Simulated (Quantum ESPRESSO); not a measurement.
# Bilayer T-SnO2: surface electronic structure, part 4 of 6

How far below the vacuum do the levels of bilayer T-SnO2 lie, and where along the normal do they sit?

Quantum ESPRESSO 7.5; DFT, PBEsol, plane waves, ultrasoft GBRV pseudopotentials, scalar-relativistic (the session's first sound run).

So far. Step 2 (The crystal that the slab is cut from): The run ends at a pressure of -4.94 GPa, with forces up to 0.37 eV/Å.

### 6. Bands by layer

The bands are solved at chosen points on the fixed potential, and their plane-wave coefficients give each state's share by layer.

File bands.in:

```
&control
  calculation = 'bands'
  prefix = 'pes'
  outdir = './tmp'
  pseudo_dir = './pp'
  verbosity = 'high'
/
&system
  ibrav = 0
  nat = 6
  ntyp = 2
  ecutwfc = 40.0
  ecutrho = 200.0
  occupations = 'smearing'
  nbnd = 34
  smearing = 'fd'
  degauss = 0.00147
/
&electrons
  conv_thr = 6e-09
  mixing_beta = 0.3
  electron_maxstep = 120
  mixing_mode = 'local-TF'
  diago_full_acc = .true.
/
ATOMIC_SPECIES
O 15.9990 o_pbesol_v1.2.uspp.F.UPF
Sn 118.7100 sn_pbesol_v1.4.uspp.F.UPF
CELL_PARAMETERS angstrom
 3.234186100 0.000000000 0.000000000
 -1.617093050 2.800886020 0.000000000
 0.000000000 0.000000000 21.831338350
ATOMIC_POSITIONS crystal
O 0.666666670 0.333333330 0.639743120
Sn 0.000000000 1.000000000 0.594510610
O 0.333333330 0.666666670 0.550075390
O 0.000000000 0.000000000 0.449924610
Sn 0.333333330 0.666666670 0.405489390
O 0.666666670 0.333333330 0.360256880
K_POINTS crystal
48
 0.33333333 0.33333333 0.00000000 1
 0.31666667 0.31666667 0.00000000 1
 0.30000000 0.30000000 0.00000000 1
 0.28333333 0.28333333 0.00000000 1
 0.26666667 0.26666667 0.00000000 1
 0.25000000 0.25000000 0.00000000 1
 ! [... 40 more points ...]
 0.36666667 0.26666667 0.00000000 1
 0.35000000 0.30000000 0.00000000 1
```

Command:

```sh
$ OMP_NUM_THREADS=1 mpirun -n 8 pw.x -nk 8 -in bands.in > bands.out
```

The program printed:

```text
[banner, memory and clock lines left out]
Program PWSCF v.7.5 starts

          URL

     Atomic positions and unit cell read from directory:
     ./tmp/pes.save/

     Message from routine setup:
     using ibrav=0 with symmetry is DISCOURAGED, use correct ibrav instead

     G-vector sticks info

     bravais-lattice index     =            0
     lattice parameter (alat)  =       6.1117  a.u.
     unit-cell volume          =    1334.5578 (a.u.)^3
     number of atoms/cell      =            6
     number of atomic types    =            2
     number of electrons       =        52.00
     number of Kohn-Sham states=           34
     kinetic-energy cutoff     =      40.0000  Ry
     charge density cutoff     =     200.0000  Ry
     Exchange-correlation= SLA  PW   PSX  PSC
                           (   1   4  10   8   0   0   0)

     celldm(1)=   6.111726  celldm(2)=   0.000000  celldm(3)=   0.000000
     celldm(4)=   0.000000  celldm(5)=   0.000000  celldm(6)=   0.000000

     crystal axes: (cart. coord. in units of alat)
               a(1) = (   1.000000   0.000000   0.000000 )
               a(2) = (  -0.500000   0.866025   0.000000 )
               a(3) = (   0.000000   0.000000   6.750180 )

     reciprocal axes: (cart. coord. in units 2 pi/alat)
               b(1) = (  1.000000  0.577351 -0.000000 )
               b(2) = (  0.000000  1.154701  0.000000 )
               b(3) = (  0.000000 -0.000000  0.148144 )

     PseudoPot. # 1 for O  read from file:
     ./pp/o_pbesol_v1.2.uspp.F.UPF
     Pseudo is Ultrasoft + core correction, Zval =  6.0
     Generated by new atomic code, or converted to UPF format
     Using radial grid of  737 points,  5 beta functions with:
                l(1) =   0
                l(2) =   0
                l(3) =   1
                l(4) =   1
                l(5) =   2
     Q(r) pseudized with  8 coefficients,  rinner =    0.900   0.900   0.900
                                                       0.900   0.900

     PseudoPot. # 2 for Sn read from file:
     ./pp/sn_pbesol_v1.4.uspp.F.UPF
     Pseudo is Ultrasoft + core correction, Zval = 14.0
     Generated by new atomic code, or converted to UPF format
     Using radial grid of  891 points,  6 beta functions with:
                l(1) =   0
                l(2) =   0
                l(3) =   1
                l(4) =   1
                l(5) =   2
                l(6) =   2
     Q(r) pseudized with  8 coefficients,  rinner =    1.350   1.350   1.350
                                                       1.350   1.350

     atomic species   valence    mass     pseudopotential
     O                 6.00    15.99900     O ( 1.00)
     Sn               14.00   118.71000     Sn( 1.00)

     12 Sym. Ops., with inversion, found ( 6 have fractional translation)

                                    s                        frac. trans.

      isym =  1     identity

 cryst.   s( 1) = (     1          0          0      )
                  (     0          1          0      )
                  (     0          0          1      )

 cart.    s( 1) = (  1.0000000  0.0000000  0.0000000 )
                  (  0.0000000  1.0000000  0.0000000 )
                  (  0.0000000  0.0000000  1.0000000 )

      isym =  2     180 deg rotation - cart. axis [1,0,0]

 cryst.   s( 2) = (     1          0          0      )    f =( -0.3333333 )
                  (    -1         -1          0      )       (  0.3333333 )
                  (     0          0         -1      )       (  0.0000000 )

 cart.    s( 2) = (  1.0000000  0.0000000  0.0000000 )    f =( -0.5000000 )
                  (  0.0000000 -1.0000000  0.0000000 )       (  0.2886750 )
                  (  0.0000000  0.0000000 -1.0000000 )       (  0.0000000 )

      isym =  3     120 deg rotation - cryst. axis [0,0,1]

 cryst.   s( 3) = (     0          1          0      )
                  (    -1         -1          0      )
                  (     0          0          1      )

 cart.    s( 3) = ( -0.5000000 -0.8660258  0.0000000 )
                  (  0.8660250 -0.5000000  0.0000000 )
                  (  0.0000000  0.0000000  1.0000000 )

      isym =  4     120 deg rotation - cryst. axis [0,0,-1]

 cryst.   s( 4) = (    -1         -1          0      )
                  (     1          0          0      )
                  (     0          0          1      )

 cart.    s( 4) = ( -0.5000000  0.8660258  0.0000000 )
                  ( -0.8660250 -0.5000000  0.0000000 )
                  (  0.0000000  0.0000000  1.0000000 )

      isym =  5     180 deg rotation - cryst. axis [0,1,0]

 cryst.   s( 5) = (    -1         -1          0      )    f =( -0.3333333 )
                  (     0          1          0      )       (  0.3333333 )
                  (     0          0         -1      )       (  0.0000000 )

 cart.    s( 5) = ( -0.5000000 -0.8660258  0.0000000 )    f =( -0.5000000 )
                  ( -0.8660250  0.5000000  0.0000000 )       (  0.2886750 )
                  (  0.0000000  0.0000000 -1.0000000 )       (  0.0000000 )

      isym =  6     180 deg rotation - cryst. axis [1,1,0]

 cryst.   s( 6) = (     0          1          0      )    f =( -0.3333333 )
                  (     1          0          0      )       (  0.3333333 )
                  (     0          0         -1      )       (  0.0000000 )

 cart.    s( 6) = ( -0.5000000  0.8660258  0.0000000 )    f =( -0.5000000 )
                  (  0.8660250  0.5000000  0.0000000 )       (  0.2886750 )
                  (  0.0000000  0.0000000 -1.0000000 )       (  0.0000000 )

      isym =  7     inversion

 cryst.   s( 7) = (    -1          0          0      )    f =( -0.3333333 )
                  (     0         -1          0      )       (  0.3333333 )
                  (     0          0         -1      )       (  0.0000000 )

 cart.    s( 7) = ( -1.0000000  0.0000000  0.0000000 )    f =( -0.5000000 )
                  (  0.0000000 -1.0000000  0.0000000 )       (  0.2886750 )
                  (  0.0000000  0.0000000 -1.0000000 )       (  0.0000000 )

      isym =  8     inv. 180 deg rotation - cart. axis [1,0,0]

 cryst.   s( 8) = (    -1          0          0      )
                  (     1          1          0      )
                  (     0          0          1      )

 cart.    s( 8) = ( -1.0000000  0.0000000  0.0000000 )
                  (  0.0000000  1.0000000  0.0000000 )
                  (  0.0000000  0.0000000  1.0000000 )

      isym =  9     inv. 120 deg rotation - cryst. axis [0,0,1]

 cryst.   s( 9) = (     0         -1          0      )    f =( -0.3333333 )
                  (     1          1          0      )       (  0.3333333 )
                  (     0          0         -1      )       (  0.0000000 )

[...]
number of k points=    48  Fermi-Dirac smearing, width (Ry)=  0.0015
                       cart. coord. in units 2pi/alat
        k(    1) = (   0.3333333   0.5773505   0.0000000), wk =   0.0416667
        k(    2) = (   0.3166667   0.5484830   0.0000000), wk =   0.0416667
        k(    3) = (   0.3000000   0.5196155   0.0000000), wk =   0.0416667
        k(    4) = (   0.2833333   0.4907480   0.0000000), wk =   0.0416667
        k(    5) = (   0.2666667   0.4618804   0.0000000), wk =   0.0416667
        k(    6) = (   0.2500000   0.4330129   0.0000000), wk =   0.0416667
        k(    7) = (   0.2333333   0.4041454   0.0000000), wk =   0.0416667
        k(    8) = (   0.2166667   0.3752779   0.0000000), wk =   0.0416667
        k(    9) = (   0.2000000   0.3464103   0.0000000), wk =   0.0416667
        k(   10) = (   0.1833333   0.3175428   0.0000000), wk =   0.0416667
        k(   11) = (   0.1666667   0.2886753   0.0000000), wk =   0.0416667
        k(   12) = (   0.1500000   0.2598077   0.0000000), wk =   0.0416667
        k(   13) = (   0.1333333   0.2309402   0.0000000), wk =   0.0416667
        k(   14) = (   0.1166667   0.2020727   0.0000000), wk =   0.0416667
        k(   15) = (   0.1000000   0.1732052   0.0000000), wk =   0.0416667
        k(   16) = (   0.0833333   0.1443376   0.0000000), wk =   0.0416667
[...]
cryst. coord.
[...]
k(   41) = (   0.4666667   0.0666667   0.0000000), wk =   0.0416667
        k(   42) = (   0.4500000   0.1000000   0.0000000), wk =   0.0416667
        k(   43) = (   0.4333333   0.1333333   0.0000000), wk =   0.0416667
        k(   44) = (   0.4166667   0.1666667   0.0000000), wk =   0.0416667
        k(   45) = (   0.4000000   0.2000000   0.0000000), wk =   0.0416667
        k(   46) = (   0.3833333   0.2333333   0.0000000), wk =   0.0416667
        k(   47) = (   0.3666667   0.2666667   0.0000000), wk =   0.0416667
        k(   48) = (   0.3500000   0.3000000   0.0000000), wk =   0.0416667

     Dense  grid:    63815 G-vectors     FFT dimensions: (  27,  27, 192)

     Smooth grid:    45767 G-vectors     FFT dimensions: (  27,  27, 180)

     Dynamical RAM for                 wfc:       2.96 MB

     Dynamical RAM for     wfc (w. buffer):       2.96 MB

     Dynamical RAM for           str. fact:       1.95 MB

     Dynamical RAM for           local pot:       0.00 MB

     Dynamical RAM for          nlocal pot:       7.66 MB

     Dynamical RAM for                qrad:       2.27 MB

     Dynamical RAM for          rho,v,vnew:       6.12 MB

     Dynamical RAM for           G-vectors:       4.00 MB

     Dynamical RAM for          h,s,v(r/c):       0.21 MB

     Dynamical RAM for          <psi|beta>:       0.05 MB

     Dynamical RAM for                 psi:       5.92 MB

     Dynamical RAM for                hpsi:       5.92 MB

     Dynamical RAM for                spsi:       5.92 MB

     Dynamical RAM for      wfcinit/wfcrot:       5.94 MB

     Dynamical RAM for           addusdens:      23.98 MB

     Check: negative core charge=   -0.000001

     The potential is recalculated from file :
     ./tmp/pes.save/charge-density

     negative rho (up, down):  2.569E-04 0.000E+00
     Starting wfcs are   34 randomized atomic wfcs

     Band Structure Calculation
     Davidson diagonalization with overlap

     Computing kpt #:     1  of     6 on this pool

     Computing kpt #:     2  of     6 on this pool

     Computing kpt #:     3  of     6 on this pool

     Computing kpt #:     4  of     6 on this pool

     Computing kpt #:     5  of     6 on this pool

     Computing kpt #:     6  of     6 on this pool

     ethr =  1.15E-11,  avg # of iterations = 63.1

     End of band structure calculation

          k = 0.3333 0.5774 0.0000 (  5760 PWs)   bands (ev):

   -22.1466 -22.1466 -22.1095 -22.1080 -21.5021 -21.5021 -21.5021 -21.4996
   -21.4833 -21.4833 -17.5955 -17.5955 -17.4782 -17.4752  -8.6536  -8.6536
    -5.9758  -5.7356  -5.7356  -5.5420  -4.6685  -4.6685  -2.3015  -2.2489
    -2.2489  -2.0554   4.2169   4.2169   7.6053   7.6053   8.2788   8.5148
     8.5747   8.5747

          k = 0.3167 0.5485 0.0000 (  5740 PWs)   bands (ev):

   -22.1831 -22.1815 -22.0696 -22.0686 -21.5151 -21.5138 -21.4996 -21.4986
   -21.4732 -21.4720 -17.7122 -17.6856 -17.3917 -17.3827  -8.6659  -8.6194
    -6.0041  -5.7920  -5.6520  -5.5563  -4.7004  -4.5583  -2.3684  -2.2388
    -2.2051  -2.0560   4.1945   4.2053   7.4939   7.6181   8.1363   8.3758
     8.7214   8.7542

          k = 0.3000 0.5196 0.0000 (  5730 PWs)   bands (ev):

   -22.2234 -22.2208 -22.0180 -22.0171 -21.5265 -21.5252 -21.5069 -21.5057
   -21.4548 -21.4529 -17.8803 -17.8329 -17.2842 -17.2614  -8.6520  -8.5615
    -6.0911  -5.7609  -5.6571  -5.5165  -4.6338  -4.4152  -2.4690  -2.2072
    -2.1826  -2.0497   4.1444   4.1593   7.3477   7.5129   7.9156   8.2234
     8.9512   8.9632

          k = 0.2833 0.4907 0.0000 (  5730 PWs)   bands (ev):

   -22.2539 -22.2501 -21.9690 -21.9683 -21.5362 -21.5349 -21.5155 -21.5141
   -21.4374 -21.4350 -18.0613 -17.9941 -17.1951 -17.1563  -8.6082  -8.4769
    -6.1805  -5.7299  -5.6836  -5.4101  -4.5032  -4.2560  -2.5732  -2.1898
    -2.1828  -2.0284   4.0710   4.0845   7.1729   7.3415   7.6874   8.0809
     9.1063   9.1784

          k = 0.2667 0.4619 0.0000 (  5728 PWs)   bands (ev):

[...]
9.1813   9.3652

          k = 0.2500 0.4330 0.0000 (  5722 PWs)   bands (ev):

[...]
9.1875   9.3310

          k = 0.2333 0.4041 0.0000 (  5718 PWs)   bands (ev):

[...]
8.8927   9.0026

          k = 0.2167 0.3753 0.0000 (  5712 PWs)   bands (ev):

[...]
8.5019   8.6564

          k = 0.2000 0.3464 0.0000 (  5716 PWs)   bands (ev):

[...]
8.1280   8.3287

          k = 0.1833 0.3175 0.0000 (  5702 PWs)   bands (ev):

[...]
7.7828   8.0415

          k = 0.1667 0.2887 0.0000 (  5678 PWs)   bands (ev):

[...]
7.4737   7.8274

          k = 0.1500 0.2598 0.0000 (  5680 PWs)   bands (ev):

[...]
7.2159   7.7242

          k = 0.1333 0.2309 0.0000 (  5668 PWs)   bands (ev):

[...]
7.0515   7.7280

          k = 0.1167 0.2021 0.0000 (  5678 PWs)   bands (ev):

[...]
7.0189   7.7976

          k = 0.1000 0.1732 0.0000 (  5668 PWs)   bands (ev):

[...]
k = 0.0833 0.1443 0.0000 (  5676 PWs)   bands (ev):

[...]
k = 0.4667 0.3464 0.0000 (  5710 PWs)   bands (ev):

[...]
9.3708   9.9389

          k = 0.4500 0.3753 0.0000 (  5708 PWs)   bands (ev):

[...]
9.3684   9.8945

          k = 0.4333 0.4041 0.0000 (  5712 PWs)   bands (ev):

[...]
9.3621   9.7866

          k = 0.4167 0.4330 0.0000 (  5720 PWs)   bands (ev):

[...]
9.3387   9.6116

          k = 0.4000 0.4619 0.0000 (  5712 PWs)   bands (ev):

[...]
9.2625   9.3990

          k = 0.3833 0.4907 0.0000 (  5722 PWs)   bands (ev):

[...]
9.1073   9.1744

          k = 0.3667 0.5196 0.0000 (  5730 PWs)   bands (ev):

   -22.2414 -22.2409 -21.9986 -21.9985 -21.5403 -21.5401 -21.4733 -21.4728
   -21.4723 -21.4711 -17.8633 -17.8371 -17.2859 -17.2559  -8.6692  -8.5721
    -5.9864  -5.9372  -5.5843  -5.5602  -4.6782  -4.3366  -2.3815  -2.3603
    -2.0961  -2.0701   4.1191   4.1674   7.1491   7.5674   7.9663   8.4556
     8.9036   8.9530

          k = 0.3500 0.5485 0.0000 (  5746 PWs)   bands (ev):

   -22.1870 -22.1869 -22.0647 -22.0642 -21.5201 -21.5195 -21.4879 -21.4867
   -21.4790 -21.4788 -17.7062 -17.6896 -17.3927 -17.3816  -8.6685  -8.6202
    -5.9826  -5.8313  -5.6425  -5.5525  -4.7187  -4.5365  -2.3346  -2.3027
    -2.1724  -2.0585   4.1891   4.2083   7.4356   7.6627   8.1176   8.4584
     8.6912   8.7444

     XML data file, pseudopotentials, collected wavefunctions

                                        0.00s GPU  (     352 calls)
```

Wall time 24 s (8 MPI ranks of Arm Neoverse V2, shared host).

A(k,E), total over k along the path and E. Zero: valence-band maximum.

Ten even steps from '0' (0.04 eV⁻¹) to '9' (6.75 eV⁻¹), each cell a mean:
```
000000121000000012200000000000
000000012100000121000000000000
000000001111111110000000000000
000000000110001100000000000000
000000000001111000000000000000
000000000000000000000000000000
000000000000000000000000000000
000000000000000000000000000000
122222211111011111111111122221
655444333333333344455444444556
112222345667876544444444432211
000123444458996432211222221000
001232112464235543221111122100
223111234310001344321000001222
221222232100000122333322211122
444322220012221001222122233344
443322101321112310122222223444
011110012100000022001122221100
000000220000000001210000000000
000012100000000000121000000000
001221000000000000012221111100
332100000000000000000122222333
```
Columns: k along the path (Å⁻¹) from 0 to 3.06; rows upwards: E (eV) from -6.92 to 4.63.

A(k,E), top over k along the path and E. Zero: valence-band maximum.

Values in eV⁻¹, 12 rows by 16 columns, each cell a mean:
```
0.02 0.02 0.04 0.21 0.37 0.12 0.05 0.07 0.25 0.39 0.13 0.06 0.05 0.04 0.02 0.02
0.01 0.01 0.02 0.03 0.17 0.33 0.27 0.30 0.30 0.07 0.02 0.02 0.02 0.02 0.02 0.01
0.02 0.02 0.02 0.02 0.04 0.17 0.29 0.26 0.07 0.03 0.02 0.02 0.02 0.02 0.02 0.02
0.04 0.04 0.04 0.04 0.04 0.06 0.08 0.07 0.05 0.04 0.04 0.04 0.04 0.04 0.04 0.04
0.37 0.37 0.34 0.30 0.28 0.25 0.20 0.22 0.27 0.28 0.29 0.30 0.31 0.33 0.37 0.37
0.69 0.68 0.69 0.76 0.90 1.04 1.24 1.11 0.94 0.92 0.94 0.95 0.94 0.83 0.70 0.69
0.11 0.25 0.55 0.64 0.73 1.11 1.17 1.21 0.94 0.55 0.42 0.40 0.41 0.45 0.31 0.11
0.50 0.44 0.40 0.53 0.69 0.34 0.15 0.20 0.55 0.68 0.49 0.30 0.22 0.19 0.35 0.50
0.84 0.72 0.56 0.49 0.24 0.38 0.47 0.45 0.25 0.34 0.50 0.47 0.46 0.54 0.68 0.84
0.27 0.33 0.28 0.23 0.45 0.22 0.10 0.13 0.38 0.34 0.20 0.38 0.46 0.45 0.39 0.28
0.07 0.09 0.29 0.39 0.08 0.03 0.02 0.02 0.04 0.24 0.40 0.17 0.11 0.10 0.08 0.07
0.46 0.47 0.28 0.05 0.02 0.01 0.01 0.01 0.02 0.03 0.14 0.40 0.46 0.46 0.46 0.45
```
Columns: k along the path (Å⁻¹) from 0 to 3.06; rows upwards: E (eV) from -6.92 to 4.63.

A(k,E), middle over k along the path and E. Zero: valence-band maximum.

Ten even steps from '_' (0.02 eV⁻¹) to '@' (3.30 eV⁻¹), each cell a mean:
```
____________..::..________________....______________________
________________....__________......________________________
__________________................__________________________
____________________..______....____________________________
______________________......________________________________
____________________________________________________________
____________________________________________________________
____________________________________________________________
......................______................................
++====------------::::::::::::----==========----------==++++
......::::::----==++++******++====----------====----::......
______....--==------==%%@@%%++--::..........::::::::..______
____..::::......::--**==--==++++--::::........__....::..____
::::::........::--==::______..--------....__________..::::::
::......::::::----..__________..::::::::--::::::....__....::
------::::::::::..__..::::::..____..::::......::::::--------
------::::::..__..::::......::::..____..::::......::----====
____......____..::..____________::..______..::::::......____
____________..::__________________..::______________________
________..::..______________________..::..__________________
____..::::..____________________________::::..........______
::::::..__________________________________....::::::::::::::
```
Columns: k along the path (Å⁻¹) from 0 to 3.06; rows upwards: E (eV) from -6.92 to 4.63.

Peaks of A(k,E) at the labelled points: for each region the eleven nearest the zero at most, each over 6 % of that point's highest, and the highest may be left out; weight and spread sum the levels within three half widths or 0.3 eV, so near peaks share levels. Peaks of the spectral function, the first 40 of 59 rows:

| point | weight on | E (eV) | A (1/eV) | weight near the peak | rms spread of levels (eV) |
| --- | --- | --- | --- | --- | --- |
| K | total | -6.74 | 3.224 | 2 | 0 |
| K | total | -3.8 | 4.804 | 4 | 0.154 |
| K | total | -2.76 | 3.452 | 2 | 0 |
| K | total | -0.32 | 5.539 | 4 | 0.094 |
| K | top | -6.74 | 0.975 | 0.605 | 0 |
| K | top | -3.8 | 1.539 | 1.154 | 0.127 |
| K | top | -2.76 | 0.981 | 0.567 | 0 |
| K | top | -0.32 | 1.55 | 1.161 | 0.103 |
| K | middle | -6.74 | 1.274 | 0.789 | 0 |
| K | middle | -3.8 | 1.725 | 1.692 | 0.183 |
| K | middle | -2.76 | 1.49 | 0.865 | 0 |
| K | middle | -0.32 | 2.439 | 1.679 | 0.079 |
| Γ | total | -3.82 | 2.102 | 2 | 0.174 |
| Γ | total | -3.52 | 2.127 | 2 | 0.174 |
| Γ | total | -1.36 | 8 | 9 | 0.235 |
| Γ | total | -1 | 7.811 | 9 | 0.235 |
| Γ | total | -0.32 | 2.406 | 1 | 0 |
| Γ | total | 2.12 | 1.717 | 1 | 0 |
| Γ | total | 3.2 | 1.699 | 1 | 0 |
| Γ | top | -3.82 | 0.608 | 0.601 | 0.174 |
| Γ | top | -3.52 | 0.656 | 0.601 | 0.174 |
| Γ | top | -1.34 | 2.071 | 2.461 | 0.22 |
| Γ | top | -1 | 2.48 | 2.461 | 0.22 |
| Γ | top | -0.32 | 0.782 | 0.339 | 0 |
| Γ | top | 2.12 | 0.549 | 0.322 | 0 |
| Γ | top | 3.2 | 0.505 | 0.297 | 0 |
| Γ | middle | -3.82 | 0.886 | 0.798 | 0.174 |
| Γ | middle | -3.54 | 0.815 | 0.798 | 0.174 |
| Γ | middle | -1.42 | 3.978 | 4.078 | 0.238 |
| Γ | middle | -1 | 2.851 | 4.078 | 0.238 |
| Γ | middle | -0.34 | 0.842 | 0.322 | 0 |
| Γ | middle | 2.12 | 0.618 | 0.355 | 0 |
| Γ | middle | 3.2 | 0.69 | 0.406 | 0 |
| M | total | -6.64 | 2.107 | 2 | 0.162 |
| M | total | -6.38 | 2.118 | 2 | 0.162 |
| M | total | -4.58 | 2.13 | 2 | 0.177 |
| M | total | -4.26 | 2.173 | 2 | 0.177 |
| M | total | -3.24 | 2.735 | 2 | 0.099 |
| M | total | -1.54 | 2.114 | 2 | 0.247 |
| M | total | -1.02 | 2.706 | 5 | 0.4 |

(Part 4 of 6 ends here.)

[Logs are printed without paths, hosts, clocks, repeated set-up lines and the standing remarks that a program may print on its own settings, such as how far it seeks lower states.]

[Hosts, paths, dates, database ids (printed as entryN), source tags and the programs' standing remarks are cut or masked in the printed files.]

[Maps of the electrostatic potential energy from the unnamed code leave out the sawtooth potential of an applied field or a dipole correction, so their vacuum need not be flat; work functions include it.]
